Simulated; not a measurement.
**CdH2O2 (model structure): what the settings do to the optical spectrum**

Settings are changed, step by step, from a base run on CdH2O2 (model structure). The cell was made here by substitution or stacking, whether or not such a phase is known.

Program: an electronic-structure code. Level of theory: DFT, PBE, plane-wave PAW, default files, scalar-relativistic, independent-particle optical response without local fields. Results are calculated unless marked as measured.

### Step 1. Starting point

The cell holds 5 atoms: 1 Cd, 2 O and 2 H. Its edges and angles: a = 3.442 Å, b = 3.442 Å, c = 32.406 Å, α = 90.0°, β = 90.0°, γ = 120.0°. All Zn replaced by Cd in a single layer of ZnH2O2. Vacuum lies along c. The height across the vacuum is the one that the program set for its solve, not the one typed.

### Step 2. Relaxation

The structure was built or cut out here, so it is relaxed before any spectrum is computed.

This step: DFT, PBE, plane-wave PAW, default files, scalar-relativistic, relaxation.

Contents of input.yaml:

```yaml
crystal:
  lattice:
    - [3.44229205, 0.0, 0.0]
    - [-1.72114602, 2.98111236, 0.0]
    - [0.0, 0.0, 20.0492705]
  atoms:
    - { symbol: Cd, position: [0.33333333, 0.66666667, 0.5] }
    - { symbol: O, position: [0.0, 0.0, 0.55557761] }
    - { symbol: O, position: [0.66666667, 0.33333333, 0.44442239] }
    - { symbol: H, position: [0.0, 0.0, 0.60731041] }
    - { symbol: H, position: [0.66666667, 0.33333333, 0.39268959] }
  periodic: [true, true, false]
kpoints:
  mp_grid: { grid: [9, 9, 1] }
scf:
  occupations: { method: fermi_dirac, width: 0.05 }
hamiltonian:
  xc: pbe
  pseudopotentials: { kind: paw }
output:
  forces: true
  stress: true
relax:
  f_tol: 0.02
  max_steps: 50
  cell: {}
```

Started as:

```sh
dft run input.yaml --threads 4 --pin off --max-ram 8192MiB --backend cpu --events-out ev --progress --plain --runs-dir out
```

Numbers of over 12 decimals in the logs are rounded to 6 here.

Log:

```text
[...]
cell:  # Å, volume = 359.0102 Å³
    - [3.576642, -2.9994191139801296e-9, 0]
    - [-1.788321, 3.097463, 0]
    - [0, 0, 32.405982]
  atoms:
    - { symbol: Cd, position: [0.333333, 0.666667, 0.309345] }
    - { symbol: O, position: [-3.941082423092408e-17, -5.207414852977589e-17, 0.343075] }
    - { symbol: O, position: [0.666667, 0.333333, 0.275615] }
    - { symbol: H, position: [-4.240813275961374e-17, -5.293052239493809e-17, 0.372953] }
    - { symbol: H, position: [0.666667, 0.333333, 0.245738] }
[key lines of the parts left out:]
SCF converged after 6 iterations
Free energy (F): -9421.171272 eV
Fermi energy:    -3.296041 eV
P = ½ c Tr σ = 0.0120 N/m
```

It took 9.3 s on 4 threads of Intel Xeon Platinum 8488C (Sapphire Rapids), shared host; peak memory 0.7 GiB.

With the open boundary the program solves in a cell lengthened to 32.4 Å along the normal; volumes below are of that cell.

The steps of the relaxation:

| step | energy less that of the first step (eV) | largest force component (eV/Å) | volume (Å³) |
| --- | --- | --- | --- |
| 1 | 0.0000 | 3.0428 | 332.55 |
| 2 | -0.2445 | 0.9209 | 347.78 |
| 3 | -0.2613 | 0.3385 | 356.06 |
| 4 | -0.2653 | 0.0343 | 355.04 |
| 5 | -0.2649 | 0.0309 | 355.82 |
| 6 | -0.2651 | 0.0006 | 355.53 |
| 7* | -0.2864 | 0.0040 | 355.53 |
| 8 | -0.2857 | 0.0009 | 358.26 |
| 9 | -0.2853 | 0.0004 | 359.01 |
| 10* | -0.2875 | 0.0005 | 359.01 |

Relaxation steps marked * repeat the geometry before them on a plane-wave basis chosen anew for their cell, so energy and pressure can jump there.

Forces are held to the 12 operations that the run works with; a distortion that breaks them can't arise in this run.

| cell as run | before | after | change |
| --- | --- | --- | --- |
| a (Å) | 3.442 | 3.577 | +3.9 % |
| b (Å) | 3.442 | 3.577 | +3.9 % |

The atoms that moved most (Å, along periodic axes as changes of fractional coordinates times the final cell, across vacuum about the mean position):

| atom | dx | dy | dz | length |
| --- | --- | --- | --- | --- |
| H4 | 0.000 | 0.000 | -0.090 | 0.090 |
| H5 | 0.000 | 0.000 | 0.090 | 0.090 |
| O2 | 0.000 | 0.000 | -0.021 | 0.021 |
| O3 | 0.000 | 0.000 | 0.021 | 0.021 |

The relaxed structure:

```xyz
5
Lattice="3.5766 0.0000 0.0000 -1.7883 3.0975 0.0000 0.0000 0.0000 32.4060" Properties=species:S:1:pos:R:3
Cd    0.0000    2.0650   10.0246
O     0.0000    0.0000   11.1177
O     1.7883    1.0325    8.9316
H     0.0000    0.0000   12.0859
H     1.7883    1.0325    7.9634
```

The relaxation ends with a largest force component of 4.6e-4 eV/Å.

### Step 3. Spectrum

With the density converged, the vertical transitions are summed over the zone.

This step: DFT, PBE, plane-wave PAW, default files, scalar-relativistic, independent-particle optical response without local fields.

Contents of input.yaml:

```yaml
crystal:
  lattice:
    - [3.5766422411, -3.0e-09, 0.0]
    - [-1.7883211179, 3.0974630425, 0.0]
    - [0.0, 0.0, 19.12]
  atoms:
    - { symbol: Cd, position: [0.3333333333, 0.6666666667, 0.5] }
    - { symbol: O, position: [0.0, 0.0, 0.5571676281] }
    - { symbol: O, position: [0.6666666667, 0.3333333333, 0.4428323719] }
    - { symbol: H, position: [0.0, 0.0, 0.60780676] }
    - { symbol: H, position: [0.6666666667, 0.3333333333, 0.39219324] }
kpoints:
  mp_grid: { grid: [9, 9, 1] }
scf:
  occupations: { method: fixed }
hamiltonian:
  xc: pbe
  pseudopotentials: { kind: paw }
output:
  optics:
    e_range: [0, 12]
    de: 0.05
    sigma: 0.15
    nscf_kmesh: { grid: [12, 12, 1] }
    bands: { spectra_wanted_up_to: 12 }
```

Log:

```text
[...]
Crystal: 5 atoms, lattice volume = 211.821 Å³
Basis set: ecut = 420 eV, 4077 PW (Γ)
Bands: 22, of which v1, the nominal top of the filled ones, is band 17 counted from 1 (16 counted from 0)
[...]
k-points: 12 of 81
[...]
SCF 1 converged in 10 iterations: F = -9421.171420 eV  dr2 = 3.66e-13
[...]
SCF converged after 10 iterations
Free energy (F): -9421.171420 eV
[...]
Fermi energy:    -2.127583 eV
[...]
(head of the table of spectra)
# eps_inf(xx yy zz) = 1.665011 1.665011 1.529137
# eps_inf_bands = all
# eps_inf_summed_bands(xx yy zz) = 1.576394 1.576394 1.454205
# eps_inf_completed(xx yy zz) = 1.665011 1.665011 1.529137
# k_sum = mesh_cells
# eps2_relative_error = 0.0013
# eps_inf_relative_error = 0.0053
# f_sum_n_eff(xx yy zz) = 8.415869 8.415869 10.762475 of n_electrons = 34.000000
# f_sum_n_eff_momentum_only(xx yy zz) = 7.300618 7.300618 9.462706
# n_bands = 47
# n_bands_set_by = photon_energy
# valid_up_to_ev = 16.805812
# evaluated_top_ev = 120.400000
# all_electron_strengths = true
# band_completion = completed
# lanczos_steps = 9
# wanted_up_to_ev = 12.000000
# change_inside_cells = 0.0009 (estimated)
```

Elapsed: 9.3 s, on 4 threads; peak memory 1.1 GiB.

Read-outs, printed or worked out from the files:

* static polarisability along x: 1.012 Å
* onset (0.5 % absorbance, or the direct gap if higher): 3.053 eV
* strongest absorbance peak: 11.68 eV
* peak absorbance: 6.327 %
* least direct gap on the mesh: 2.294 eV
* bands summed: 47
* spectra valid up to: 16.81 eV
* program's estimate of the k-sum error in Im epsilon: 0.13 %
* electrons in the f-sum: 8.416

The absorbance of the free sheet, E ∥ x or y has structure finer than the step of the table below, so its rows give means over 0.5 eV, whole bins alone (the curve runs from 0 to 12 eV). Peaks (eV: height): 3.70: 2.66, 7.80: 5.55, 10.45: 5.77, 11.70: 6.31.

The absorbance of the free sheet, E ∥ x or y by photon energy; means over each step:

| photon energy (eV) | absorbance of the free sheet, E ∥ x or y (%) |
| --- | --- |
| 1.5 | 0 |
| 2.0 | 0.00161 |
| 2.5 | 0.103 |
| 3.0 | 0.597 |
| 3.5 | 2.38 |
| 4.0 | 2.34 |
| 4.5 | 1.90 |
| 5.0 | 1.67 |
| 5.5 | 2.30 |
| 6.0 | 2.65 |
| 6.5 | 2.70 |
| 7.0 | 3.28 |
| 7.5 | 4.25 |
| 8.0 | 4.69 |
| 8.5 | 4.22 |
| 9.0 | 3.97 |
| 9.5 | 3.60 |
| 10.0 | 3.83 |
| 10.5 | 5.05 |
| 11.0 | 3.53 |
| 11.5 | 5.58 |

### Step 4. Functional PBEsol

Another local or semilocal functional on the same cell shows how much of the result is the choice of functional.

This step: DFT, PBEsol, plane-wave PAW, default files, scalar-relativistic, independent-particle optical response without local fields.

input.yaml, as its differences from that of step 3:

```diff
@@ -16,3 +16,3 @@
 hamiltonian:
-  xc: pbe
+  xc: pbesol
   pseudopotentials: { kind: paw }
```

Log:

```text
[...]
Crystal: 5 atoms, lattice volume = 211.821 Å³
Basis set: ecut = 420 eV, 4077 PW (Γ)
Bands: 22, of which v1, the nominal top of the filled ones, is band 17 counted from 1 (16 counted from 0)
[...]
k-points: 12 of 81
[...]
SCF 1 converged in 10 iterations: F = -9337.031008 eV  dr2 = 5.89e-13
[...]
SCF converged after 10 iterations
Free energy (F): -9337.031008 eV
[...]
Fermi energy:    -2.141647 eV
[...]
(head of the table of spectra)
# eps_inf(xx yy zz) = 1.683436 1.683436 1.533269
# eps_inf_bands = all
# eps_inf_summed_bands(xx yy zz) = 1.595080 1.595080 1.458585
# eps_inf_completed(xx yy zz) = 1.683436 1.683436 1.533269
# k_sum = mesh_cells
# eps2_relative_error = 0.0015
# eps_inf_relative_error = 0.0053
# f_sum_n_eff(xx yy zz) = 8.536613 8.536613 10.855111 of n_electrons = 34.000000
# f_sum_n_eff_momentum_only(xx yy zz) = 7.418335 7.418335 9.539928
# n_bands = 47
# n_bands_set_by = photon_energy
# valid_up_to_ev = 16.805417
# evaluated_top_ev = 120.300000
# all_electron_strengths = true
# band_completion = completed
# lanczos_steps = 9
# wanted_up_to_ev = 12.000000
# change_inside_cells = 0.0009 (estimated)
```

Wall time 10 s (4 threads); peak memory 1.1 GiB.

Read-outs, printed or worked out from the files:

```
static polarisability along x                         : 1.040 Å
onset (0.5 % absorbance, or the direct gap if higher) : 3.052 eV
strongest absorbance peak                             : 11.61 eV
peak absorbance                                       : 6.596 %
least direct gap on the mesh                          : 2.273 eV
program's estimate of the k-sum error in Im epsilon   : 0.15 %
electrons in the f-sum                                : 8.537
```

The absorbance of the free sheet has structure finer than the step of the table below, so its rows give means over 0.25 eV, whole bins alone (the curve runs from 0 to 12 eV). Peaks (eV: height): base run 3.700: 2.66, 7.800: 5.55, 10.450: 5.77, 11.700: 6.31; functional PBEsol 3.750: 2.75, 7.800: 5.86, 10.400: 5.68, 11.600: 6.59.

The runs together. Table of absorbance of the free sheet by photon energy; means over each step:

| photon energy (eV) | base run (%) | functional PBEsol (%) |
| --- | --- | --- |
| 2.00 | 2.9e-4 | 4.7e-4 |
| 2.25 | 0.0184 | 0.0227 |
| 2.50 | 0.103 | 0.111 |
| 2.75 | 0.200 | 0.208 |
| 3.00 | 0.436 | 0.443 |
| 3.25 | 1.66 | 1.69 |
| 3.50 | 2.43 | 2.40 |
| 3.75 | 2.60 | 2.70 |
| 4.00 | 2.34 | 2.51 |
| 4.25 | 2.09 | 2.25 |
| 4.50 | 1.89 | 2.04 |
| 4.75 | 1.74 | 1.89 |
| 5.00 | 1.64 | 1.79 |
| 5.25 | 1.83 | 2.00 |
| 5.50 | 2.39 | 2.54 |
| 5.75 | 2.43 | 2.56 |
| 6.00 | 2.59 | 2.66 |
| 6.25 | 2.99 | 3.14 |
| 6.50 | 2.64 | 2.82 |
| 6.75 | 2.71 | 3.01 |
| 7.00 | 3.36 | 3.50 |
| 7.25 | 3.60 | 3.70 |
| 7.50 | 4.14 | 4.32 |
| 7.75 | 5.27 | 5.56 |
| 8.00 | 4.65 | 4.61 |
| 8.25 | 4.02 | 3.87 |
| 8.50 | 4.28 | 4.20 |
| 8.75 | 4.25 | 4.12 |
| 9.00 | 3.99 | 3.92 |
| 9.25 | 3.60 | 3.59 |
| 9.50 | 3.55 | 3.54 |
| 9.75 | 3.75 | 3.77 |
| 10.00 | 3.72 | 4.01 |
| 10.25 | 4.58 | 4.94 |
| 10.50 | 5.47 | 5.33 |
| 10.75 | 3.77 | 3.80 |
| 11.00 | 3.32 | 3.66 |
| 11.25 | 4.51 | 4.73 |
| 11.50 | 5.59 | 6.09 |
| 11.75 | 6.01 | 6.01 |

The static polarisability goes from 1.01 to 1.04 Å, the least direct gap goes from 2.29 to 2.27 eV and the onset stays at 3.05 eV, at about the same cost.

### Step 5. Functional LDA

The cell stays as it is, so only the potential changes with the functional.

This step: DFT, LDA, plane-wave PAW, default files, scalar-relativistic, independent-particle optical response without local fields.

input.yaml, as its differences from that of step 4:

```diff
@@ -16,3 +16,3 @@
 hamiltonian:
-  xc: pbesol
+  xc: lda
   pseudopotentials: { kind: paw }
```

Log:

```text
[...]
Crystal: 5 atoms, lattice volume = 211.821 Å³
Basis set: ecut = 420 eV, 4077 PW (Γ)
Bands: 22, of which v1, the nominal top of the filled ones, is band 17 counted from 1 (16 counted from 0)
[...]
k-points: 12 of 81
[...]
SCF 1 converged in 10 iterations: F = -9259.364357 eV  dr2 = 1.46e-12
[...]
SCF converged after 10 iterations
Free energy (F): -9259.364357 eV
[...]
Fermi energy:    -2.365818 eV
[...]
(head of the table of spectra)
# eps_inf(xx yy zz) = 1.708974 1.708974 1.543536
# eps_inf_bands = all
# eps_inf_summed_bands(xx yy zz) = 1.621283 1.621283 1.469356
# eps_inf_completed(xx yy zz) = 1.708974 1.708974 1.543536
# k_sum = mesh_cells
# eps2_relative_error = 0.0013
# eps_inf_relative_error = 0.0053
# f_sum_n_eff(xx yy zz) = 8.635999 8.635999 10.906712 of n_electrons = 34.000000
# f_sum_n_eff_momentum_only(xx yy zz) = 7.521162 7.521162 9.588640
# n_bands = 47
# n_bands_set_by = photon_energy
# valid_up_to_ev = 16.933202
# evaluated_top_ev = 120.300000
# all_electron_strengths = true
# band_completion = completed
# lanczos_steps = 9
# wanted_up_to_ev = 12.000000
# change_inside_cells = 0.0009 (estimated)
```

Wall time 9.9 s (4 threads); peak memory 1.1 GiB.

Numbers from this step:

| Item | Value |
| --- | --- |
| static polarisability along x | 1.079 Å |
| onset (0.5 % absorbance, or the direct gap if higher) | 2.982 eV |
| strongest absorbance peak | 11.58 eV |
| peak absorbance | 6.665 % |
| least direct gap on the mesh | 2.197 eV |
| spectra valid up to | 16.93 eV |
| program's estimate of the k-sum error in Im epsilon | 0.13 % |
| electrons in the f-sum | 8.636 |

The absorbance of the free sheet has structure finer than the step of the table below, so its rows give means over 0.25 eV, whole bins alone (the curve runs from 0 to 12 eV). Peaks (eV: height): base run 3.700: 2.66, 7.800: 5.55, 10.450: 5.77, 11.700: 6.31; functional LDA 3.750: 2.90, 7.700: 6.14, 10.450: 5.67, 11.600: 6.66.

The runs together. The absorbance of the free sheet by photon energy; means over each step:

| photon energy (eV) | base run (%) | functional LDA (%) |
| --- | --- | --- |
| 1.75 | 0 | 0 |
| 2.00 | 2.9e-4 | 0.00210 |
| 2.25 | 0.0184 | 0.0435 |
| 2.50 | 0.103 | 0.141 |
| 2.75 | 0.200 | 0.237 |
| 3.00 | 0.436 | 0.671 |
| 3.25 | 1.66 | 2.03 |
| 3.50 | 2.43 | 2.48 |
| 3.75 | 2.60 | 2.85 |
| 4.00 | 2.34 | 2.65 |
| 4.25 | 2.09 | 2.39 |
| 4.50 | 1.89 | 2.18 |
| 4.75 | 1.74 | 2.02 |
| 5.00 | 1.64 | 1.90 |
| 5.25 | 1.83 | 1.88 |
| 5.50 | 2.39 | 2.37 |
| 5.75 | 2.43 | 2.74 |
| 6.00 | 2.59 | 2.89 |
| 6.25 | 2.99 | 3.18 |
| 6.50 | 2.64 | 2.87 |
| 6.75 | 2.71 | 3.01 |
| 7.00 | 3.36 | 3.63 |
| 7.25 | 3.60 | 3.99 |
| 7.50 | 4.14 | 4.98 |
| 7.75 | 5.27 | 5.71 |
| 8.00 | 4.65 | 4.10 |
| 8.25 | 4.02 | 3.83 |
| 8.50 | 4.28 | 4.16 |
| 8.75 | 4.25 | 4.11 |
| 9.00 | 3.99 | 3.84 |
| 9.25 | 3.60 | 3.74 |
| 9.50 | 3.55 | 3.70 |
| 9.75 | 3.75 | 3.96 |
| 10.00 | 3.72 | 4.20 |
| 10.25 | 4.58 | 4.96 |
| 10.50 | 5.47 | 5.43 |
| 10.75 | 3.77 | 4.19 |
| 11.00 | 3.32 | 4.29 |
| 11.25 | 4.51 | 4.56 |
| 11.50 | 5.59 | 6.22 |
| 11.75 | 6.01 | 5.96 |

The static polarisability goes from 1.01 to 1.08 Å, the least direct gap goes from 2.29 to 2.20 eV and the onset goes from 3.05 to 2.98 eV, at about the same cost.

### Step 6. Another setting tried

In this try the input is made faulty on purpose, to show what that does.

This step: DFT, PBE, plane-wave PAW, default files, scalar-relativistic, independent-particle optical response without local fields.

input.yaml, as its differences from that of step 5:

```diff
@@ -15,4 +15,5 @@
   occupations: { method: fixed }
+  max_iter: 60
 hamiltonian:
-  xc: lda
+  xc: pbe
   pseudopotentials: { kind: paw }
@@ -25 +26,2 @@
     bands: { spectra_wanted_up_to: 12 }
+    intersmear: 2000
```

Log:

```text
Error: YAML parse error: error: line 27 column 5: unknown field `intersmear`, expected one of e_range, de, sigma, scheme, scissors, drude_damping, nscf_kmesh, kdotp_interpolation, bands, direct_gap_floor, off_mesh_gap_check, smearing_carriers
  --> <input>:27:5
   |
25 |     nscf_kmesh: { grid: [12, 12, 1] }
26 |     bands: { spectra_wanted_up_to: 12 }
27 |     intersmear: 2000
   |     ^ unknown field `intersmear`, expected one of e_range, de, sigma, scheme, scissors, drude_damping, nscf_kmesh, kdotp_interpolation, bands, direct_gap_floor, off_mesh_gap_check, smearing_carriers
```

Elapsed: 0.03 s, on 4 threads; peak memory 0.028 GiB.

The run ended with an error.

The program's message: “Error: YAML parse error: error: line 27 column 5: unknown field `intersmear`, expected one of e_range, de, sigma, scheme, scissors, drude_damping, nscf_kmesh, kdotp_interpolation, bands, direct_gap_fl …”

The change that led to it: output.optics.intersmear = 2000.

The cure is to go back to the base run's input.

### Step 7. Sum at the mesh points, 12×12×1

Without k·p interpolation the sum runs over the mesh points alone, as most programs do it; it is cheaper and noisier.

input.yaml, as its differences from that of step 6:

```diff
@@ -15,3 +15,2 @@
   occupations: { method: fixed }
-  max_iter: 60
 hamiltonian:
@@ -25,3 +24,3 @@
     nscf_kmesh: { grid: [12, 12, 1] }
+    kdotp_interpolation: "off"
     bands: { spectra_wanted_up_to: 12 }
-    intersmear: 2000
```

Log:

```text
[...]
Crystal: 5 atoms, lattice volume = 211.821 Å³
Basis set: ecut = 420 eV, 4077 PW (Γ)
Bands: 22, of which v1, the nominal top of the filled ones, is band 17 counted from 1 (16 counted from 0)
[...]
k-points: 12 of 81
[...]
SCF 1 converged in 10 iterations: F = -9421.171420 eV  dr2 = 3.66e-13
[...]
SCF converged after 10 iterations
Free energy (F): -9421.171420 eV
[...]
Fermi energy:    -2.127583 eV
[...]
(head of the table of spectra)
# eps_inf(xx yy zz) = 1.664846 1.664846 1.529104
# eps_inf_bands = all
# eps_inf_summed_bands(xx yy zz) = 1.576228 1.576228 1.454172
# eps_inf_completed(xx yy zz) = 1.664846 1.664846 1.529104
# k_sum = mesh_points (output.optics.kdotp_interpolation: off)
# eps_inf_relative_error = 0.0019
# f_sum_n_eff(xx yy zz) = 8.411759 8.411759 10.760663 of n_electrons = 34.000000
# f_sum_n_eff_momentum_only(xx yy zz) = 7.296896 7.296896 9.460792
# n_bands = 47
# n_bands_set_by = photon_energy
# valid_up_to_ev = 16.839680
# evaluated_top_ev = 120.250000
# all_electron_strengths = true
# band_completion = completed
# lanczos_steps = 9
# wanted_up_to_ev = 12.000000
```

Wall time 5.6 s (4 threads); peak memory 0.6 GiB; 19 s of CPU time.

This step gave:

| Quantity | Value |
| --- | --- |
| static polarisability along x | 1.012 Å |
| least direct gap on the mesh | 2.294 eV |
| spectra valid up to | 16.84 eV |
| electrons in the f-sum | 8.412 |

The sum runs over mesh points 0.17 Å⁻¹ apart with no interpolation, so peaks are partly noise of the mesh and static values carry its error.

(Continued in part 2 of 2.)

[Logs are printed without paths, hosts, clocks, repeated set-up lines and the standing remarks that a program may print on its own settings, such as how far it seeks lower states.]

[Hosts, paths, dates, database ids (printed as entryN), source tags and the programs' standing remarks are cut or masked in the printed files.]
